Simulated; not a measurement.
# Monolayer H-MoS2: surface electronic structure

How far below the vacuum do the levels of monolayer H-MoS2 lie, and where along the normal do they sit?

From the literature, measured:
- Band energy, valence band maximum at K above that at Gamma: 0.16 eV (scanning tunnelling spectroscopy; monolayer grown on HOPG; 77 K; Difference of STS thresholds assigned to K and Gamma; monolayer on graphite). “Determination of band alignment in the single-layer MoS2/WSe2 heterojunction”, 2015, pmc:4518320.
- Spin–orbit splitting, valence band splitting at K: 144 meV (ARPES, EDC fit, hv=31 eV; MBE-grown epitaxial monolayer islands on graphene/Ir(111); 20 K; From a fit to the energy distribution curve at K; supported on graphene/Ir(111)). “Narrow photoluminescence peak of epitaxial MoS2 on graphene/Ir(111)”, 2018, arxiv:1809.01886.
- Band energy, valence band maximum at Gamma, energy below the Fermi level (onset): 1.8 eV (ARPES, He I; CVD monolayer on sapphire; relative to the Fermi level, so depends on sample doping; measured at Gamma, not the K-point band maximum). “Type‐I Energy Level Alignment at the PTCDA—Monolayer MoS2 Interface Promotes Resonance Energy Transfer and Luminescence Enhancement”, 2021, pmc:8224443.

Program: an electronic-structure code. Level of theory: DFT, PBE, plane-wave PAW, default files, scalar-relativistic, in the first sound run; inputs show where later runs differ. Results are calculated unless marked as measured.

Most raw output is cut from this account.

The database entry behind the starting cell differs from later determinations by our own check (about 0.3 % long), so it need not match the best structure at ambient conditions.

**1. The starting structure**

Symmetry: P6_3/mmc, No. 194, hexagonal system. Conventional cell: a = 3.169 Å, b = 3.169 Å, c = 12.324 Å, α = 90.00°, β = 90.00°, γ = 120.00°. Nearest to Mo lie 6 S at 2.41 Å. S has 3 Mo at 2.41 Å nearest. Farther neighbours and most contacts between anions are not listed.

**2. The crystal that the slab is cut from**

The crystal itself, as given and without relaxation, is the reference for what the surface changes.

The input, input.yaml:

```yaml
crystal:
  lattice:
    - [3.169, 0.0, 0.0]
    - [-1.5845, 2.7444345046, 0.0]
    - [0.0, 0.0, 12.324]
  atoms:
    - { symbol: Mo, position: [0.6666666667, 0.3333333333, 0.75] }
    - { symbol: Mo, position: [0.3333333333, 0.6666666667, 0.25] }
    - { symbol: S, position: [0.6666666667, 0.3333333333, 0.377] }
    - { symbol: S, position: [0.3333333333, 0.6666666667, 0.877] }
    - { symbol: S, position: [0.6666666667, 0.3333333333, 0.123] }
    - { symbol: S, position: [0.3333333333, 0.6666666667, 0.623] }
kpoints:
  mp_grid: { grid: [12, 12, 4] }
scf:
  occupations: { method: fermi_dirac, width: 0.02 }
  n_extra_bands: 12
hamiltonian:
  xc: pbe
  pseudopotentials: { kind: paw }
output:
  forces: true
  stress: true
  efg: { contact_densities: true }
  dos:
    projected: true
    de: 0.05
    e_range: [-30, 12]
    nscf_kmesh: { grid: [18, 18, 4] }
```

Run with:

```bash
dft run input.yaml --threads 2 --pin off --max-ram 4096MiB --backend cpu --events-out ev --progress --plain --runs-dir out
```

The job ended after 13 s (2 threads of Arm Neoverse V2, shared host; peak memory 0.52 GiB; 25 s of CPU time).

This step gave:

- free energy: -13525.5412 eV
- Fermi energy: 11.32 eV
- symmetry operations: 24
- pressure: 1.988 GPa
- gap on the k-mesh: 0.8845 eV
- zero of energy: valence-band maximum
- share of occupied states in no projected shell: 0.0107 of the occupied states in the window

The DOS has structure finer than the step of the table below, so its rows give means over 1 eV, whole bins alone (the curve runs from -16.4 to 6.70 eV). Peaks (eV: height): total -12.7: 11.1, -3.8: 9.89, 1.6: 10.6, 2.1: 11.5; S 3p -6.0: 5.17, -3.8: 5.77, -2.6: 5.98, 2.1: 4.45; Mo 4d -3.8: 3.74, -1.5: 4.69, 1.6: 7.69, 2.1: 6.31; S 3s -12.7: 8.91; Mo 5p* -2.6: 0.190, 2.1: 0.451.

* holds the states left over by the projection beside any projected weight of its own. The DOS by E, zero at the valence-band maximum; means over each step; values in states/eV/cell:

| E (eV) | total | S 3p | Mo 4d | S 3s | Mo 5p* | Mo 5s |
| --- | --- | --- | --- | --- | --- | --- |
| -15 | 0.321 | 0.00638 | 0.00178 | 0.183 | 8.9e-4 | 0.128 |
| -14 | 1.43 | 0.0566 | 0.0411 | 0.988 | 0.0138 | 0.330 |
| -13 | 6.25 | 0.157 | 0.788 | 5.08 | 0.0552 | 0.158 |
| -12 | 0 | 0 | 0 | 0 | 0 | 0 |
| -11 | 0 | 0 | 0 | 0 | 0 | 0 |
| -10 | 0 | 0 | 0 | 0 | 0 | 0 |
| -9 | 0 | 0 | 0 | 0 | 0 | 0 |
| -8 | 0 | 0 | 0 | 0 | 0 | 0 |
| -7 | 0.177 | 0.116 | 0.0420 | 0.00633 | 0.00224 | 0.0102 |
| -6 | 4.95 | 3.11 | 1.51 | 0.101 | 0.0732 | 0.162 |
| -5 | 3.67 | 2.35 | 0.994 | 0.187 | 0.0624 | 0.0814 |
| -4 | 5.95 | 3.59 | 1.93 | 0.236 | 0.103 | 0.101 |
| -3 | 4.77 | 2.88 | 1.67 | 0.102 | 0.0955 | 0.0175 |
| -2 | 4.81 | 3.45 | 1.13 | 0.0978 | 0.108 | 0.0222 |
| -1 | 3.54 | 1.19 | 2.19 | 0.0527 | 0.0740 | 0.0301 |
| 0 | 0.127 | 0.0497 | 0.0685 | 0.00620 | 0.00158 | 6.2e-4 |
| 1 | 1.87 | 0.550 | 1.21 | 0.0323 | 0.0619 | 0.0229 |
| 2 | 7.91 | 2.67 | 4.73 | 0.148 | 0.274 | 0.0845 |
| 3 | 3.95 | 1.67 | 1.93 | 0.135 | 0.209 | 0.00742 |
| 4 | 2.27 | 0.958 | 1.06 | 0.142 | 0.103 | 0.00309 |
| 5 | 0.0406 | 0.00227 | 0.00133 | 4.1e-4 | 0.0167 | 0.0198 |
| 6 | 1.45 | 0.0990 | 0.0416 | 0.0599 | 0.798 | 0.447 |

This run's widths, added to any smearing of the DOS itself: Gaussian 0.3 eV, Lorentzian 0.05 eV. The intensity by binding energy, zero at the valence-band maximum; values in % of the maximum within 13 eV:

| binding energy (eV) | 40.8 eV | 600 eV | 1486.7 eV | 5950 eV |
| --- | --- | --- | --- | --- |
| -1 | 0.218 | 0.182 | 0.116 | 0.0436 |
| 0 | 1.68 | 1.28 | 0.833 | 0.309 |
| 1 | 57.7 | 40.7 | 26.2 | 8.67 |
| 2 | 31.4 | 37.7 | 22.3 | 7.99 |
| 3 | 44.8 | 37.7 | 23.5 | 8.01 |
| 4 | 55.1 | 50.6 | 31.9 | 12.2 |
| 5 | 25.1 | 25.1 | 15.9 | 6.55 |
| 6 | 59.2 | 54.2 | 33.6 | 12.5 |
| 7 | 0.827 | 0.811 | 0.515 | 0.220 |
| 8 | 0.208 | 0.209 | 0.141 | 0.0724 |
| 9 | 0.127 | 0.140 | 0.104 | 0.0678 |
| 10 | 0.109 | 0.139 | 0.116 | 0.0939 |
| 11 | 0.144 | 0.220 | 0.205 | 0.192 |
| 12 | 0.545 | 0.920 | 0.910 | 0.903 |
| 13 | 44.9 | 83.3 | 84.3 | 85.8 |
| 14 | 4.41 | 11.5 | 12.3 | 14.1 |
| 15 | 0.479 | 1.35 | 1.49 | 1.81 |
| 16 | 0.0627 | 0.114 | 0.113 | 0.116 |

Recipe: projected DOS times atomic cross section and asymmetry factor (unpolarised light, 54.7° from the beam), occupied states only, Fermi edge at 77 K, a Lorentzian width of 0.05 eV growing by 0 eV per eV of binding energy, and a resolution of 0.3 eV. Curves are cut 10 eV under the photon energy, above any shell that the free atom's threshold puts out of reach, or at the lower edge of the window: 16.4 eV at 40.8 eV, 16.4 eV at 600 eV, 16.4 eV at 1486.7 eV and 16.4 eV at 5950 eV. Matrix elements of the solid and inelastic losses aren't modelled, nor non-dipole terms, which matter above 3 keV.

Share of each shell in the spectrum's area (%), by photon energy:

| shell | 40.8 eV | 600 eV | 1486.7 eV | 5950 eV |
| --- | --- | --- | --- | --- |
| Mo 5s | 0.1 | 0.6 | 1.1 | 4.0 |
| Mo 4d | 81.0 | 47.2 | 43.0 | 21.8 |
| S 3s | 7.4 | 22.7 | 34.2 | 62.6 |
| S 3p | 11.5 | 29.4 | 21.4 | 11.2 |

**3. Relaxing the atoms**

System of this step: MoS2. The cell holds 3 atoms: 2 S and 1 Mo. Cell: a = 3.169 Å, b = 3.169 Å, c = 18.130 Å, α = 90.0°, β = 90.0°, γ = 120.0°. It derives from MoS2. How the cell was made: sheets cut from a layered crystal; 1 sheet. Regions: L1, 1 atom (1 S); L2, 1 atom (1 Mo); L3, 1 atom (1 S). Vacuum lies along c.

Levels and vacuum steps follow bond lengths, so the atoms are relaxed first. A dispersion term is on.

The input, input.yaml:

```yaml
crystal:
  lattice:
    - [3.169, 0.0, 0.0]
    - [-1.5845, 2.744434505, 0.0]
    - [0.0, 0.0, 18.130296]
  atoms:
    - { symbol: S, position: [0.666666667, 0.333333333, 0.586327769] }
    - { symbol: Mo, position: [0.333333333, 0.666666667, 0.5] }
    - { symbol: S, position: [0.666666667, 0.333333333, 0.413672231] }
kpoints:
  mp_grid: { grid: [12, 12, 1] }
scf:
  occupations: { method: fermi_dirac, width: 0.02 }
  n_extra_bands: 8
hamiltonian:
  xc: pbe
  pseudopotentials: { kind: paw }
  dispersion: d3bj
output:
  forces: true
  write_potential: true
  volumetric_format: []
relax:
  f_tol: 0.03
  max_steps: 45
```

Run time: 4.3 s. Hardware: 2 threads; peak memory 0.39 GiB.

No atom moved by 0.005 Å in the relaxation.

This step gave:

* free energy: -6763.7641 eV
* Fermi energy: 0.4078 eV
* symmetry operations: 12
* gap on the k-mesh: 1.720 eV
* ionisation potential, upper face: 5.947 eV
* upper vacuum level less the lowest empty level (Kohn–Sham affinity): 4.227 eV
* ionisation potential, lower face: 5.947 eV

**4. Layer-resolved bands, DOS and potential**

The main run: bands along the zone's path, the projected DOS and the planar potential.

The input, input.yaml:

```yaml
crystal:
  lattice:
    - [3.1690000002, 0.0, 0.0]
    - [-1.5845000001, 2.7444345048, 0.0]
    - [0.0, 0.0, 18.130296]
  atoms:
    - { symbol: S, position: [0.6666666667, 0.3333333333, 0.5861096553] }
    - { symbol: Mo, position: [0.3333333333, 0.6666666667, 0.5] }
    - { symbol: S, position: [0.6666666667, 0.3333333333, 0.4138903447] }
kpoints:
  mp_grid: { grid: [12, 12, 1] }
scf:
  occupations: { method: fermi_dirac, width: 0.02 }
  n_extra_bands: 8
hamiltonian:
  xc: pbe
  pseudopotentials: { kind: paw }
output:
  forces: true
  write_potential: true
  volumetric_format: []
  efg: { contact_densities: true }
  dos:
    projected: true
    de: 0.05
    e_range: [-30, 12]
    method: { smearing: { sigma: 0.12, scheme: gaussian } }
  eigenstates:
    kpoints:
      - [0.33333333, 0.33333333, 0.0]
      - [0.31666667, 0.31666667, 0.0]
      - [0.3, 0.3, 0.0]
      - [0.28333333, 0.28333333, 0.0]
      - [0.26666667, 0.26666667, 0.0]
      - [0.25, 0.25, 0.0]
      # [... 40 more points ...]
      - [0.36666667, 0.26666667, 0.0]
      - [0.35, 0.3, 0.0]
    e_range: [-8.0, 6.0]
    unfold:
      supercell_matrix: [[1, 0, 0], [0, 1, 0], [0, 0, 1]]
      layers:
        axis: 3
        edges: [0.193047, 0.435254, 0.456836, 0.543164, 0.564746, 0.806953]
```

The job ended after 10 s (2 threads; peak memory 0.43 GiB; 20 s of CPU time).

This step gave:

```
free energy                                    : -6762.8130 eV
share of occupied states in no projected shell : 0.011 of the occupied states in the window
```

A(k,E), total over k along the path and E. Zero: valence-band maximum.

Values in eV⁻¹, 12 rows by 16 columns, each cell a mean:
```
1.13 0.57 0.24 0.54 0.99 0.48 0.41 0.35 0.77 1.07 1.37 1.18 1.12 1.38 1.29 1.16
0.98 1.67 1.98 1.91 2.18 3.45 3.62 3.68 2.86 1.93 1.24 1.29 1.40 1.40 0.97 0.95
0.98 0.93 0.99 1.14 0.98 0.28 0.17 0.20 0.55 1.10 1.15 0.83 0.67 0.66 0.92 0.98
0.13 0.08 0.08 0.10 0.10 0.10 0.11 0.10 0.10 0.09 0.07 0.07 0.07 0.07 0.08 0.13
0.96 0.64 0.16 0.17 0.66 1.00 1.00 1.00 0.90 0.26 0.11 0.14 0.24 0.60 0.90 0.97
0.12 0.50 1.52 1.90 1.46 1.09 0.72 1.00 1.20 1.61 1.59 1.91 1.85 0.86 0.22 0.12
0.93 1.00 0.83 1.08 1.26 1.65 2.52 2.00 1.68 1.61 1.51 1.11 1.05 1.63 1.17 0.93
1.20 1.39 0.99 0.87 1.79 2.34 1.95 2.20 1.86 1.01 1.04 0.94 0.81 0.80 1.69 1.25
1.86 1.74 1.95 2.23 1.19 0.26 0.11 0.13 0.73 1.79 1.52 1.07 1.04 1.17 1.20 1.81
1.25 0.98 1.27 0.94 0.47 0.10 0.07 0.08 0.20 0.68 0.83 1.20 1.29 1.12 0.61 1.26
1.04 1.16 0.71 0.27 0.63 0.94 0.95 0.95 0.88 0.48 0.84 1.01 0.99 1.15 1.60 1.05
0.06 0.05 0.04 0.03 0.04 0.05 0.08 0.07 0.04 0.03 0.05 0.09 0.17 0.11 0.07 0.07
```
Columns: k along the path (Å⁻¹) from 0 to 3.13; rows upwards: E (eV) from -6.84 to 4.11.

A(k,E), top over k along the path and E. Zero: valence-band maximum.

Values in eV⁻¹, 12 rows by 16 columns, each cell a mean:
```
0.15 0.09 0.04 0.12 0.24 0.12 0.12 0.10 0.19 0.26 0.29 0.22 0.21 0.28 0.24 0.16
0.22 0.25 0.26 0.32 0.48 0.91 1.00 1.00 0.70 0.40 0.21 0.15 0.10 0.10 0.12 0.21
0.06 0.09 0.17 0.24 0.24 0.07 0.05 0.05 0.14 0.24 0.19 0.07 0.04 0.04 0.06 0.06
0.01 0.01 0.01 0.02 0.02 0.02 0.02 0.02 0.02 0.02 0.01 0.01 0.01 0.01 0.01 0.01
0.09 0.07 0.03 0.03 0.13 0.20 0.20 0.20 0.18 0.05 0.02 0.03 0.05 0.10 0.11 0.10
0.02 0.07 0.33 0.47 0.41 0.30 0.15 0.25 0.35 0.40 0.31 0.43 0.46 0.20 0.04 0.02
0.27 0.32 0.25 0.26 0.23 0.32 0.56 0.42 0.30 0.34 0.43 0.34 0.32 0.51 0.36 0.27
0.43 0.42 0.27 0.20 0.39 0.38 0.24 0.31 0.36 0.21 0.21 0.20 0.17 0.20 0.53 0.44
0.51 0.50 0.53 0.54 0.23 0.04 0.02 0.02 0.13 0.42 0.41 0.26 0.23 0.28 0.31 0.50
0.38 0.26 0.32 0.20 0.10 0.02 0.01 0.02 0.04 0.14 0.23 0.37 0.39 0.32 0.17 0.39
0.26 0.30 0.17 0.06 0.13 0.20 0.20 0.20 0.19 0.10 0.19 0.27 0.29 0.34 0.45 0.26
0.02 0.01 0.01 0.01 0.01 0.01 0.02 0.01 0.01 0.01 0.01 0.02 0.05 0.03 0.02 0.02
```
Columns: k along the path (Å⁻¹) from 0 to 3.13; rows upwards: E (eV) from -6.84 to 4.11.

A(k,E), middle over k along the path and E. Zero: valence-band maximum.

Ten even steps from '0' (0.01 eV⁻¹) to '9' (1.97 eV⁻¹), each cell a mean:
```
110000131000000002322343452011
565210002211111231133100014875
335875322489999534311255665223
002465688631113576789977764100
454224431000000011211111112554
100000000000000000000000000012
000000000000000000000000000000
100000000000000000000000000001
553000001333333320000000023555
002444442100000023311344332100
000012211122122111255321100000
001100110134653212432111121000
210002235643233574100001112122
000110023479997411221000000100
113212333431012431012222222221
333333443100000034311100011123
210012100000000000132233332212
110120110000000000001111100011
123322223210001233331000012321
110000000123333100001211111011
000000000000000000000000000000
000000000000000000000000000000
```
Columns: k along the path (Å⁻¹) from 0 to 3.13; rows upwards: E (eV) from -6.84 to 4.11.

Peaks of A(k,E) at the labelled points: for each region the eleven nearest the zero at most, each over 6 % of that point's highest, and the highest may be left out; weight and spread sum the levels within three half widths or 0.3 eV, so near peaks share levels. Peaks of the spectral function, the first 40 of 81 rows:

| point | weight on | E (eV) | A (1/eV) | weight near the peak | rms spread of levels (eV) |
| --- | --- | --- | --- | --- | --- |
| K | total | -5.44 | 3.265 | 1 | 0 |
| K | total | -4.6 | 3.378 | 1 | 0 |
| K | total | -4.08 | 3.45 | 1 | 0 |
| K | total | -3.54 | 3.41 | 1 | 0 |
| K | total | -2.88 | 3.357 | 1 | 0 |
| K | total | -2.16 | 3.271 | 1 | 0 |
| K | total | 0 | 3.215 | 1 | 0 |
| K | total | 1.72 | 3.227 | 1 | 0 |
| K | total | 3.08 | 3.328 | 1 | 0 |
| K | total | 3.6 | 3.323 | 1 | 0 |
| K | top | -5.44 | 0.787 | 0.239 | 0 |
| K | top | -4.6 | 1.091 | 0.326 | 0 |
| K | top | -4.08 | 0.979 | 0.283 | 0 |
| K | top | -3.54 | 0.875 | 0.252 | 0 |
| K | top | -2.88 | 1.3 | 0.394 | 0 |
| K | top | -2.16 | 0.93 | 0.283 | 0 |
| K | top | 0 | 0.303 | 0.093 | 0 |
| K | top | 1.72 | 0.157 | 0.047 | 0 |
| K | top | 3.08 | 0.797 | 0.246 | 0 |
| K | top | 3.6 | 0.391 | 0.113 | 0 |
| K | middle | -5.44 | 0.955 | 0.295 | 0 |
| K | middle | -4.6 | 0.457 | 0.126 | 0 |
| K | middle | -4.08 | 0.868 | 0.251 | 0 |
| K | middle | -3.54 | 1.373 | 0.418 | 0 |
| K | middle | -2.88 | 0.263 | 0.064 | 0 |
| K | middle | -2.16 | 0.974 | 0.3 | 0 |
| K | middle | 0 | 2.428 | 0.759 | 0 |
| K | middle | 1.72 | 2.423 | 0.754 | 0 |
| K | middle | 3.08 | 1.554 | 0.457 | 0 |
| K | middle | 3.6 | 2.239 | 0.682 | 0 |
| Γ | total | -5.64 | 3.198 | 1 | 0 |
| Γ | total | -2.6 | 6.472 | 2 | 0 |
| Γ | total | -1.78 | 3.92 | 3 | 0.144 |
| Γ | total | -1.48 | 6.737 | 2 | 0 |
| Γ | total | -0.02 | 3.248 | 1 | 0 |
| Γ | total | 2.82 | 7.254 | 4 | 0.126 |
| Γ | total | 3.06 | 7.266 | 4 | 0.126 |
| Γ | top | -5.64 | 0.677 | 0.212 | 0 |
| Γ | top | -2.6 | 0.746 | 0.226 | 0 |
| Γ | top | -1.78 | 1.124 | 0.673 | 0.153 |

The DOS has structure finer than the step of the table below, so its rows give means over 0.5 eV, whole bins alone (the curve runs from -15.9 to 6.34 eV). Peaks (eV: height): total -3.86: 5.26, -3.16: 5.50, 2.24: 5.09, 2.64: 5.00; S 3p -4.96: 2.45, -3.86: 3.22, -3.16: 3.44, -1.66: 3.01; Mo 4d -3.16: 1.84, -0.76: 2.06, 2.24: 3.42, 2.64: 2.99; S 3s -12.16: 4.00; Mo 5s -13.76: 0.238, -13.46: 0.238, -12.96: 0.211, -3.76: 0.220.

* holds the states left over by the projection beside any projected weight of its own. Table of DOS by E, zero at the valence-band maximum; means over each step; values in states/eV/cell:

| E (eV) | total | S 3p | Mo 4d | S 3s | Mo 5s | Mo 5p* |
| --- | --- | --- | --- | --- | --- | --- |
| -15.0 | 0 | 0 | 0 | 0 | 0 | 0 |
| -14.5 | 0.00543 | 8.7e-5 | 1.0e-5 | 0.00300 | 0.00233 | 3.8e-6 |
| -14.0 | 0.378 | 0.00858 | 0.00206 | 0.216 | 0.149 | 0.00119 |
| -13.5 | 0.579 | 0.0212 | 0.00984 | 0.363 | 0.180 | 0.00455 |
| -13.0 | 0.878 | 0.0342 | 0.0320 | 0.656 | 0.144 | 0.0104 |
| -12.5 | 2.77 | 0.0863 | 0.257 | 2.28 | 0.112 | 0.0321 |
| -12.0 | 3.36 | 0.0560 | 0.533 | 2.72 | 0.0301 | 0.0237 |
| -11.5 | 0.0277 | 1.9e-4 | 0.00528 | 0.0221 | 1.2e-5 | 8.2e-5 |
| -11.0 | 0 | 0 | 0 | 0 | 0 | 0 |
| -10.5 | 0 | 0 | 0 | 0 | 0 | 0 |
| -10.0 | 0 | 0 | 0 | 0 | 0 | 0 |
| -9.5 | 0 | 0 | 0 | 0 | 0 | 0 |
| -9.0 | 0 | 0 | 0 | 0 | 0 | 0 |
| -8.5 | 0 | 0 | 0 | 0 | 0 | 0 |
| -8.0 | 0 | 0 | 0 | 0 | 0 | 0 |
| -7.5 | 0 | 0 | 0 | 0 | 0 | 0 |
| -7.0 | 0 | 0 | 0 | 0 | 0 | 0 |
| -6.5 | 0 | 0 | 0 | 0 | 0 | 0 |
| -6.0 | 0.144 | 0.0962 | 0.0298 | 0.00502 | 0.0106 | 0.00246 |
| -5.5 | 1.98 | 1.21 | 0.589 | 0.0540 | 0.0961 | 0.0328 |
| -5.0 | 3.20 | 1.94 | 1.08 | 0.0593 | 0.0692 | 0.0561 |
| -4.5 | 1.00 | 0.684 | 0.266 | 0.0306 | 0.00578 | 0.0152 |
| -4.0 | 2.97 | 1.80 | 0.802 | 0.213 | 0.0909 | 0.0624 |
| -3.5 | 2.46 | 1.50 | 0.711 | 0.136 | 0.0709 | 0.0420 |
| -3.0 | 3.36 | 2.08 | 1.17 | 0.0531 | 0.00986 | 0.0539 |
| -2.5 | 1.72 | 0.972 | 0.691 | 0.0152 | 0.00787 | 0.0353 |
| -2.0 | 2.81 | 1.81 | 0.870 | 0.0734 | 0.00500 | 0.0483 |
| -1.5 | 2.87 | 2.20 | 0.525 | 0.0687 | 0.0101 | 0.0618 |
| -1.0 | 2.49 | 1.59 | 0.800 | 0.0312 | 0.0181 | 0.0550 |
| -0.5 | 2.28 | 0.688 | 1.50 | 0.0282 | 0.0194 | 0.0518 |
| 0.0 | 0.711 | 0.199 | 0.488 | 0.00781 | 0.00279 | 0.0135 |
| 0.5 | 5.6e-4 | 1.5e-4 | 4.0e-4 | 0 | 3.5e-7 | 9.3e-6 |
| 1.0 | 0 | 0 | 0 | 0 | 0 | 0 |
| 1.5 | 0.0455 | 0.00767 | 0.0347 | 6.0e-5 | 0.00222 | 8.4e-4 |
| 2.0 | 2.49 | 0.794 | 1.57 | 0.0192 | 0.0266 | 0.0787 |
| 2.5 | 4.54 | 1.49 | 2.79 | 0.0787 | 0.0493 | 0.134 |
| 3.0 | 3.17 | 1.12 | 1.77 | 0.0968 | 0.0292 | 0.149 |
| 3.5 | 1.91 | 0.766 | 0.960 | 0.0674 | 0.00350 | 0.117 |
| 4.0 | 1.74 | 0.804 | 0.784 | 0.0616 | 0 | 0.0908 |
| 4.5 | 1.79 | 0.778 | 0.835 | 0.103 | 0 | 0.0760 |
| 5.0 | 0.312 | 0.108 | 0.162 | 0.0323 | 2.6e-4 | 0.00893 |
| 5.5 | 0.282 | 0.00399 | 0.00496 | 0.0106 | 0.0168 | 0.246 |
| 6.0 | 0.838 | 0.0116 | 0.0110 | 0.0132 | 0.0551 | 0.747 |

This run's widths, added to any smearing of the DOS itself: Gaussian 0.35 eV, Lorentzian 0.2 eV plus 0.08 an eV of depth. Table of intensity by binding energy, zero at the valence-band maximum; values in % of the maximum within 13 eV:

| binding energy (eV) | 100 eV | 250 eV | 1486.7 eV | 8047.8 eV |
| --- | --- | --- | --- | --- |
| -1.0 | 2.72 | 3.38 | 2.81 | 0.841 |
| -0.5 | 4.61 | 6.43 | 5.61 | 1.42 |
| 0.0 | 16.0 | 29.5 | 28.9 | 5.88 |
| 0.5 | 40.6 | 71.0 | 67.8 | 13.8 |
| 1.0 | 74.0 | 82.9 | 58.7 | 12.8 |
| 1.5 | 94.8 | 91.8 | 56.1 | 13.7 |
| 2.0 | 84.7 | 90.3 | 61.8 | 14.8 |
| 2.5 | 60.7 | 70.3 | 51.7 | 11.4 |
| 3.0 | 81.1 | 91.3 | 66.0 | 15.7 |
| 3.5 | 83.6 | 89.9 | 65.6 | 21.1 |
| 4.0 | 76.1 | 80.3 | 59.1 | 21.2 |
| 4.5 | 53.3 | 56.9 | 40.5 | 12.2 |
| 5.0 | 65.2 | 71.9 | 51.8 | 14.3 |
| 5.5 | 48.0 | 52.5 | 38.1 | 11.6 |
| 6.0 | 19.6 | 21.0 | 15.4 | 5.48 |
| 6.5 | 8.44 | 9.01 | 7.11 | 3.06 |
| 7.0 | 5.25 | 5.57 | 4.81 | 2.55 |
| 7.5 | 4.06 | 4.25 | 4.06 | 2.58 |
| 8.0 | 3.61 | 3.73 | 3.94 | 2.88 |
| 8.5 | 3.59 | 3.67 | 4.24 | 3.43 |
| 9.0 | 3.95 | 3.98 | 4.97 | 4.34 |
| 9.5 | 4.77 | 4.76 | 6.32 | 5.82 |
| 10.0 | 6.36 | 6.30 | 8.78 | 8.36 |
| 10.5 | 9.55 | 9.42 | 13.6 | 13.2 |
| 11.0 | 16.7 | 16.4 | 24.2 | 23.7 |
| 11.5 | 34.2 | 33.7 | 50.1 | 49.4 |
| 12.0 | 62.2 | 61.0 | 91.1 | 90.3 |
| 12.5 | 65.0 | 62.8 | 93.9 | 94.8 |
| 13.0 | 44.4 | 42.2 | 63.4 | 65.6 |
| 13.5 | 27.3 | 25.8 | 38.9 | 41.5 |
| 14.0 | 16.8 | 15.9 | 24.0 | 26.0 |
| 14.5 | 9.87 | 9.35 | 14.0 | 15.1 |
| 15.0 | 6.06 | 5.77 | 8.58 | 9.08 |
| 15.5 | 4.10 | 3.92 | 5.77 | 6.01 |

(Continued in part 2 of 3.)

[Logs are printed without paths, hosts, clocks, repeated set-up lines and the standing remarks that a program may print on its own settings, such as how far it seeks lower states.]

[Hosts, paths, dates, database ids (printed as entryN), source tags and the programs' standing remarks are cut or masked in the printed files.]

[Maps of the electrostatic potential energy from the program leave out the sawtooth potential of an applied field or a dipole correction, so their vacuum need not be flat; work functions include it.]
